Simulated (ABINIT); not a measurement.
## Diamond (Fd-3m, 2 atoms a cell): a self-consistent loop beyond G0W0, cycle by cycle

Aim: iterate the self-energy on Diamond (Fd-3m, 2 atoms a cell) and follow the gap from cycle to cycle.

Program: ABINIT 10.8.3. Level of theory: LDA and many-body steps on it, plane waves. Results are calculated unless marked as measured.

**The experiments to reproduce.**

- Gap 5.47 eV: experimental band gap used as input; bulk crystal (quoted in “Enhanced Electron Emission Performance and Air‐Surface Stability in ScO‐Terminated Diamond for Thermionic Energy Converters”, 2024, pmc:11600692).

- Gap 5.5 eV: band gap, experimental literature value; bulk crystal (quoted in “Fermi level pinning by defects can explain the large reported carbon 1s binding energy variations in diamond”, 2019, arxiv:1902.02958).

Most raw output is cut from this account.

## 1. The starting structure

The structure is cubic, space group Fd-3m (No. 227). Conventional cell: a = 3.567 Å, b = 3.567 Å, c = 3.567 Å, α = 90.00°, β = 90.00°, γ = 90.00°. Nearest to C lie 4 C at 1.54 Å.

The cell and positions come from the Crystallography Open Database and are kept as given unless a step says otherwise.

## 2. Empty states on the mesh, 6×6×6 mesh, 54 bands

This step: ABINIT 10.8.3; DFT, LDA, plane waves, norm-conserving pseudopotentials.

The sums over transitions need many empty states on a uniform mesh; this step solves for them.

The input, run.abi:

```
acell 3*1.0 Angstrom
rprim 
  -0.000000000000 1.783370000000 1.783370000000
  1.783370000000 -0.000000000000 1.783370000000
  1.783370000000 1.783370000000 0.000000000000
ntypat 1
znucl 6
natom 2
typat 1 1
xred 
  0.000000000000 0.000000000000 -0.000000000000
  0.250000000000 0.250000000000 0.250000000000
pp_dirpath "pseudos"
pseudos "C.upf"
ecut 37
ngkpt 6 6 6
nshiftk 1
shiftk 0 0 0
kptopt 1
chksymbreak 0
irdden 1
istwfk *1
nband 54
prtvol 0
optdriver 6
gwr_task "HDIAGO"
paral_kgb 0
occopt 1
indata_prefix "in"
outdata_prefix "out"
tmpdata_prefix "tmp"
```

Started as:

```bash
> OMP_NUM_THREADS=1 mpirun -n 4 abinit run.abi > log
```

It took 4.9 s on 4 MPI ranks of Arm Neoverse V1, shared host; peak memory 0.27 GiB.

Numbers from this step:

| Property | Result |
| --- | --- |
| gap | 4.162 eV |
| k of the valence top | 0, 0, 0 |
| k of the conduction bottom | 0.3333, 0.3333, 0 |
| least direct gap | 5.561 eV |
| k points computed | 16 |
| lowest point of the top converged band, above the valence top | 110.6003 eV |

On this mesh the gap is 4.162 eV.

The density comes from a self-consistent run that is not shown.

## 3. Screening, 6×6×6 mesh, 46 bands, screening to 264 eV

The RPA dielectric matrix is built and inverted for each q.

This step: RPA screening on LDA, plane waves, norm-conserving pseudopotentials.

run.abi, as its differences from that of step 2:

```diff
@@ -20,10 +20,11 @@
 chksymbreak 0
-irdden 1
 istwfk *1
-nband 54
-prtvol 0
-optdriver 6
-gwr_task "HDIAGO"
-paral_kgb 0
 occopt 1
+irdwfk 1
+optdriver 3
+nband 46
+ecuteps 9.7
+inclvkb 2
+awtr 1
+symchi 1
 indata_prefix "in"
```

Wall time 8.6 s (4 MPI ranks); peak memory 0.39 GiB.

Numbers from this step:

```
ε∞ with local fields, on this mesh, along the program's q direction : 5.771
the same without local fields                                       : 6.225
plasma frequency                                                    : 31.18 eV
plane waves in the screening matrix                                 : 113
```

Local fields lower ε∞ by 7 %. On a Γ-centred mesh this coarse the value itself is usually too large, while a short band sum pulls it down.

## 4. G0W0

The self-energy is evaluated for the states that the input lists, and the levels follow from it, in one-shot runs by the linearised quasiparticle equation.

This step: G0W0 on LDA, plane waves, norm-conserving pseudopotentials.

run.abi, as its differences from that of step 3:

```diff
@@ -23,8 +23,21 @@
 irdwfk 1
-optdriver 3
+optdriver 4
 nband 46
+gwcalctyp 0
+ecutsigx 37
+symsigma 1
+nkptgw 4
+kptgw 
+  0.0000000000 0.0000000000 0.0000000000
+  0.3333333333 0.3333333333 0.0000000000
+  0.5000000000 0.0000000000 0.0000000000
+  0.5000000000 0.5000000000 0.0000000000
+bdgw 
+  2 7
+  3 6
+  3 6
+  3 6
 ecuteps 9.7
-inclvkb 2
-awtr 1
-symchi 1
+irdscr 1
+ppmodel 1
 indata_prefix "in"
```

Run time: 5.9 s. Hardware: 4 MPI ranks; peak memory 0.49 GiB; 23 s of CPU time.

This step gave:

- G0W0 gap on the mesh: 5.641 eV
- starting gap on the mesh: 4.162 eV
- k of the valence top: 0, 0, 0
- k of the conduction bottom: 0.3333, 0.3333, 0
- Z at the valence top: 0.83
- Z at the conduction bottom: 0.84
- least direct G0W0 gap on the computed points: 7.395 eV

The gap on the mesh goes from 4.16 eV to 5.64 eV, a correction of +1.48 eV.

## 5. QSGW, cycle 1

This step: QSGW on LDA, plane waves, norm-conserving pseudopotentials.

run.abi, as its differences from that of step 4:

```diff
@@ -25,16 +25,40 @@
 nband 46
-gwcalctyp 0
+gwcalctyp 28
 ecutsigx 37
-symsigma 1
-nkptgw 4
+symsigma 0
+nkptgw 16
 kptgw 
   0.0000000000 0.0000000000 0.0000000000
+  0.1666666667 0.0000000000 0.0000000000
+  0.3333333333 0.0000000000 0.0000000000
+  0.5000000000 0.0000000000 0.0000000000
+  0.1666666667 0.1666666667 0.0000000000
+  0.3333333333 0.1666666667 0.0000000000
+  0.5000000000 0.1666666667 0.0000000000
+  -0.3333333333 0.1666666667 0.0000000000
+  -0.1666666667 0.1666666667 0.0000000000
   0.3333333333 0.3333333333 0.0000000000
-  0.5000000000 0.0000000000 0.0000000000
+  0.5000000000 0.3333333333 0.0000000000
+  -0.3333333333 0.3333333333 0.0000000000
   0.5000000000 0.5000000000 0.0000000000
+  0.5000000000 0.3333333333 0.1666666667
+  -0.3333333333 0.3333333333 0.1666666667
+  -0.3333333333 0.5000000000 0.1666666667
 bdgw 
-  2 7
-  3 6
-  3 6
-  3 6
+  1 14
+  1 14
+  1 14
+  1 14
+  1 14
+  1 14
+  1 14
+  1 14
+  1 14
+  1 14
+  1 14
+  1 14
+  1 14
+  1 14
+  1 14
+  1 14
 ecuteps 9.7
@@ -42,2 +66,3 @@
 ppmodel 1
+rhoqpmix 0.3
 indata_prefix "in"
```

Run time: 2.4 min. Hardware: 4 MPI ranks; peak memory 0.86 GiB; 9.8 min of CPU time.

Numbers from this step:

| Quantity | Value |
| --- | --- |
| quasiparticle gap on the mesh | 5.932 eV |
| gap of the density functional on the mesh | 4.162 eV |
| k of the valence top | 0, 0, 0 |
| k of the conduction bottom | 0.3333, 0.3333, 0 |
| Z at the valence top | 1 |
| Z at the conduction bottom | 1 |
| least direct quasiparticle gap on the computed points | 7.769 eV |

Against G0W0 in ABINIT (6×6×6 mesh, 46 bands, screening to 264 eV, Godby-Needs plasmon pole), the gap moves by +0.291 eV.

## 6. Screening, 6×6×6 mesh, 46 bands, screening to 264 eV

This step: RPA screening on LDA, plane waves, norm-conserving pseudopotentials.

The input, run.abi:

```
acell 3*1.0 Angstrom
rprim 
  -0.000000000000 1.783370000000 1.783370000000
  1.783370000000 -0.000000000000 1.783370000000
  1.783370000000 1.783370000000 0.000000000000
ntypat 1
znucl 6
natom 2
typat 1 1
xred 
  0.000000000000 0.000000000000 -0.000000000000
  0.250000000000 0.250000000000 0.250000000000
pp_dirpath "pseudos"
pseudos "C.upf"
ecut 37
ngkpt 6 6 6
nshiftk 1
shiftk 0 0 0
kptopt 1
chksymbreak 0
istwfk *1
occopt 1
irdwfk 1
optdriver 3
nband 46
ecuteps 9.7
inclvkb 2
awtr 1
symchi 1
gwcalctyp 28
mbpt_sciss 2.315 eV
nqptdm 1
qptdm 
  0 0 0
indata_prefix "in"
outdata_prefix "out"
tmpdata_prefix "tmp"
```

The job ended after 1.6 s (4 MPI ranks; peak memory 0.11 GiB).

Numbers from this step:

- ε∞ with local fields, on this mesh, along the program's q direction: 4.969
- the same without local fields: 5.298
- plasma frequency: 31.18 eV
- plane waves in the screening matrix: 113

This screening uses the functional's bands under a rigid shift, the mean opening of the cycle before.

## 7. Screening, 6×6×6 mesh, 46 bands, screening to 264 eV

This step: RPA screening on LDA from quasiparticle energies and orbitals, plane waves, norm-conserving pseudopotentials.

run.abi, as its differences from that of step 6:

```diff
@@ -29,7 +29,21 @@
 symchi 1
+irdqps 1
 gwcalctyp 28
-mbpt_sciss 2.315 eV
-nqptdm 1
+nqptdm 15
 qptdm 
-  0 0 0
+  0.1666666667 0.0000000000 0.0000000000
+  0.3333333333 0.0000000000 0.0000000000
+  0.5000000000 0.0000000000 0.0000000000
+  0.1666666667 0.1666666667 0.0000000000
+  0.3333333333 0.1666666667 0.0000000000
+  0.5000000000 0.1666666667 0.0000000000
+  -0.3333333333 0.1666666667 0.0000000000
+  -0.1666666667 0.1666666667 0.0000000000
+  0.3333333333 0.3333333333 0.0000000000
+  0.5000000000 0.3333333333 0.0000000000
+  -0.3333333333 0.3333333333 0.0000000000
+  0.5000000000 0.5000000000 0.0000000000
+  0.5000000000 0.3333333333 0.1666666667
+  -0.3333333333 0.3333333333 0.1666666667
+  -0.3333333333 0.5000000000 0.1666666667
 indata_prefix "in"
```

The input, mrgscr.stdin:

```
2
merged
q0_SCR
out_SCR
1
```

Started as:

```bash
> OMP_NUM_THREADS=1 mpirun -n 4 abinit run.abi > log; mrgscr < mrgscr.stdin
```

Elapsed: 9 s, on 4 MPI ranks; peak memory 0.39 GiB.

Numbers from this step:

- plasma frequency: 31.18 eV
- plane waves in the screening matrix: 113

This screening reads the quasiparticle levels of the cycle before.

## 8. QSGW, cycle 2

The corrected levels of the last cycle go back in.

This step: QSGW on LDA, plane waves, norm-conserving pseudopotentials.

run.abi, as its differences from that of step 7:

```diff
@@ -23,12 +23,10 @@
 irdwfk 1
-optdriver 3
+optdriver 4
 nband 46
-ecuteps 9.7
-inclvkb 2
-awtr 1
-symchi 1
-irdqps 1
 gwcalctyp 28
-nqptdm 15
-qptdm 
+ecutsigx 37
+symsigma 0
+nkptgw 16
+kptgw 
+  0.0000000000 0.0000000000 0.0000000000
   0.1666666667 0.0000000000 0.0000000000
@@ -48,2 +46,24 @@
   -0.3333333333 0.5000000000 0.1666666667
+bdgw 
+  1 14
+  1 14
+  1 14
+  1 14
+  1 14
+  1 14
+  1 14
+  1 14
+  1 14
+  1 14
+  1 14
+  1 14
+  1 14
+  1 14
+  1 14
+  1 14
+ecuteps 9.7
+irdscr 1
+ppmodel 1
+irdqps 1
+rhoqpmix 0.3
 indata_prefix "in"
```

Started as:

```bash
> OMP_NUM_THREADS=1 mpirun -n 4 abinit run.abi > log
```

Run time: 2.4 min. Hardware: 4 MPI ranks; peak memory 0.91 GiB.

This step gave:

```
quasiparticle gap on the mesh                         : 6.110 eV
gap of the density functional on the mesh             : 4.162 eV
k of the valence top                                  : 0, 0, 0
k of the conduction bottom                            : 0.3333, 0.3333, 0
least direct quasiparticle gap on the computed points : 7.946 eV
```

Against the cycle before, the gap moves by +0.178 eV.

## 9. Screening, 6×6×6 mesh, 46 bands, screening to 264 eV

This step: RPA screening on LDA, plane waves, norm-conserving pseudopotentials.

The input, run.abi:

```
acell 3*1.0 Angstrom
rprim 
  -0.000000000000 1.783370000000 1.783370000000
  1.783370000000 -0.000000000000 1.783370000000
  1.783370000000 1.783370000000 0.000000000000
ntypat 1
znucl 6
natom 2
typat 1 1
xred 
  0.000000000000 0.000000000000 -0.000000000000
  0.250000000000 0.250000000000 0.250000000000
pp_dirpath "pseudos"
pseudos "C.upf"
ecut 37
ngkpt 6 6 6
nshiftk 1
shiftk 0 0 0
kptopt 1
chksymbreak 0
istwfk *1
occopt 1
irdwfk 1
optdriver 3
nband 46
ecuteps 9.7
inclvkb 2
awtr 1
symchi 1
gwcalctyp 28
mbpt_sciss 2.564 eV
nqptdm 1
qptdm 
  0 0 0
indata_prefix "in"
outdata_prefix "out"
tmpdata_prefix "tmp"
```

Wall time 1.7 s (4 MPI ranks); peak memory 0.11 GiB; 6.6 s of CPU time.

Numbers from this step:

| Property | Result |
| --- | --- |
| ε∞ with local fields, on this mesh, along the program's q direction | 4.899 |
| the same without local fields | 5.219 |
| plasma frequency | 31.18 eV |
| plane waves in the screening matrix | 113 |

This screening uses the functional's bands under a rigid shift, the mean opening of the cycle before.

## 10. Screening, 6×6×6 mesh, 46 bands, screening to 264 eV

This step: RPA screening on LDA from quasiparticle energies and orbitals, plane waves, norm-conserving pseudopotentials.

run.abi, as its differences from that of step 9:

```diff
@@ -29,7 +29,21 @@
 symchi 1
+irdqps 1
 gwcalctyp 28
-mbpt_sciss 2.564 eV
-nqptdm 1
+nqptdm 15
 qptdm 
-  0 0 0
+  0.1666666667 0.0000000000 0.0000000000
+  0.3333333333 0.0000000000 0.0000000000
+  0.5000000000 0.0000000000 0.0000000000
+  0.1666666667 0.1666666667 0.0000000000
+  0.3333333333 0.1666666667 0.0000000000
+  0.5000000000 0.1666666667 0.0000000000
+  -0.3333333333 0.1666666667 0.0000000000
+  -0.1666666667 0.1666666667 0.0000000000
+  0.3333333333 0.3333333333 0.0000000000
+  0.5000000000 0.3333333333 0.0000000000
+  -0.3333333333 0.3333333333 0.0000000000
+  0.5000000000 0.5000000000 0.0000000000
+  0.5000000000 0.3333333333 0.1666666667
+  -0.3333333333 0.3333333333 0.1666666667
+  -0.3333333333 0.5000000000 0.1666666667
 indata_prefix "in"
```

mrgscr.stdin is that of step 7.

Started as:

```bash
> OMP_NUM_THREADS=1 mpirun -n 4 abinit run.abi > log; mrgscr < mrgscr.stdin
```

Elapsed: 8.4 s, on 4 MPI ranks; peak memory 0.39 GiB; 33 s of CPU time.

This step gave:

- plasma frequency: 31.18 eV
- plane waves in the screening matrix: 113

This screening reads the quasiparticle levels of the cycle before.

## 11. QSGW, cycle 3

This step: QSGW on LDA, plane waves, norm-conserving pseudopotentials.

run.abi, as its differences from that of step 10:

```diff
@@ -23,12 +23,10 @@
 irdwfk 1
-optdriver 3
+optdriver 4
 nband 46
-ecuteps 9.7
-inclvkb 2
-awtr 1
-symchi 1
-irdqps 1
 gwcalctyp 28
-nqptdm 15
-qptdm 
+ecutsigx 37
+symsigma 0
+nkptgw 16
+kptgw 
+  0.0000000000 0.0000000000 0.0000000000
   0.1666666667 0.0000000000 0.0000000000
@@ -48,2 +46,24 @@
   -0.3333333333 0.5000000000 0.1666666667
+bdgw 
+  1 14
+  1 14
+  1 14
+  1 14
+  1 14
+  1 14
+  1 14
+  1 14
+  1 14
+  1 14
+  1 14
+  1 14
+  1 14
+  1 14
+  1 14
+  1 14
+ecuteps 9.7
+irdscr 1
+ppmodel 1
+irdqps 1
+rhoqpmix 0.3
 indata_prefix "in"
```

Started as:

```bash
> OMP_NUM_THREADS=1 mpirun -n 4 abinit run.abi > log
```

The job ended after 2.4 min (4 MPI ranks; peak memory 0.89 GiB).

This step gave:

```yaml
quasiparticle_gap_on_the_mesh: 6.143 eV
gap_of_the_density_functional_on_the_mesh: 4.162 eV
k_of_the_valence_top: 0, 0, 0
k_of_the_conduction_bottom: 0.3333, 0.3333, 0
least_direct_quasiparticle_gap_on_the_computed_points: 7.987 eV
```

Against the cycle before, the gap moves by +0.033 eV.

## 12. Screening, 6×6×6 mesh, 46 bands, screening to 264 eV

This step: RPA screening on LDA, plane waves, norm-conserving pseudopotentials.

The input, run.abi:

```
acell 3*1.0 Angstrom
rprim 
  -0.000000000000 1.783370000000 1.783370000000
  1.783370000000 -0.000000000000 1.783370000000
  1.783370000000 1.783370000000 0.000000000000
ntypat 1
znucl 6
natom 2
typat 1 1
xred 
  0.000000000000 0.000000000000 -0.000000000000
  0.250000000000 0.250000000000 0.250000000000
pp_dirpath "pseudos"
pseudos "C.upf"
ecut 37
ngkpt 6 6 6
nshiftk 1
shiftk 0 0 0
kptopt 1
chksymbreak 0
istwfk *1
occopt 1
irdwfk 1
optdriver 3
nband 46
ecuteps 9.7
inclvkb 2
awtr 1
symchi 1
gwcalctyp 28
mbpt_sciss 2.610 eV
nqptdm 1
qptdm 
  0 0 0
indata_prefix "in"
outdata_prefix "out"
tmpdata_prefix "tmp"
```

It took 1.6 s on 4 MPI ranks; peak memory 0.11 GiB.

Numbers from this step:

| Quantity | Value |
| --- | --- |
| ε∞ with local fields, on this mesh, along the program's q direction | 4.887 |
| the same without local fields | 5.205 |
| plasma frequency | 31.18 eV |
| plane waves in the screening matrix | 113 |

This screening uses the functional's bands under a rigid shift, the mean opening of the cycle before.

## 13. Screening, 6×6×6 mesh, 46 bands, screening to 264 eV

This step: RPA screening on LDA from quasiparticle energies and orbitals, plane waves, norm-conserving pseudopotentials.

run.abi, as its differences from that of step 12:

```diff
@@ -29,7 +29,21 @@
 symchi 1
+irdqps 1
 gwcalctyp 28
-mbpt_sciss 2.610 eV
-nqptdm 1
+nqptdm 15
 qptdm 
-  0 0 0
+  0.1666666667 0.0000000000 0.0000000000
+  0.3333333333 0.0000000000 0.0000000000
+  0.5000000000 0.0000000000 0.0000000000
+  0.1666666667 0.1666666667 0.0000000000
+  0.3333333333 0.1666666667 0.0000000000
+  0.5000000000 0.1666666667 0.0000000000
+  -0.3333333333 0.1666666667 0.0000000000
+  -0.1666666667 0.1666666667 0.0000000000
+  0.3333333333 0.3333333333 0.0000000000
+  0.5000000000 0.3333333333 0.0000000000
+  -0.3333333333 0.3333333333 0.0000000000
+  0.5000000000 0.5000000000 0.0000000000
+  0.5000000000 0.3333333333 0.1666666667
+  -0.3333333333 0.3333333333 0.1666666667
+  -0.3333333333 0.5000000000 0.1666666667
 indata_prefix "in"
```

mrgscr.stdin is that of step 10.

Started as:

```bash
> OMP_NUM_THREADS=1 mpirun -n 4 abinit run.abi > log; mrgscr < mrgscr.stdin
```

Wall time 8.6 s (4 MPI ranks); peak memory 0.39 GiB; 34 s of CPU time.

Numbers from this step:

- plasma frequency: 31.18 eV
- plane waves in the screening matrix: 113

This screening reads the quasiparticle levels of the cycle before.

[end of part 1 of 2]

[Paths, hosts, dates, memory and timing lines, banners, echoed tables and standing remarks are left out of the program output.]

[Logs are printed without paths, hosts, clocks, repeated set-up lines and the standing remarks that a program may print on its own settings, such as how far it seeks lower states.]

[Runs of the session that timed out or met a known fault of the program may be left out.]

[Hosts, paths, dates, database ids (printed as entryN), source tags and the programs' standing remarks are cut or masked in the printed files.]

[G0W0 gaps are taken among the corrected bands and points alone; a level outside them can change the order at an edge.]

[Where the unnamed code stands beside ABINIT at settings called matched, ABINIT's density can come from a denser mesh and the files from another edition; pairs whose starting gaps differed by over 0.03 eV were left out, so agreement reads better than it is.]
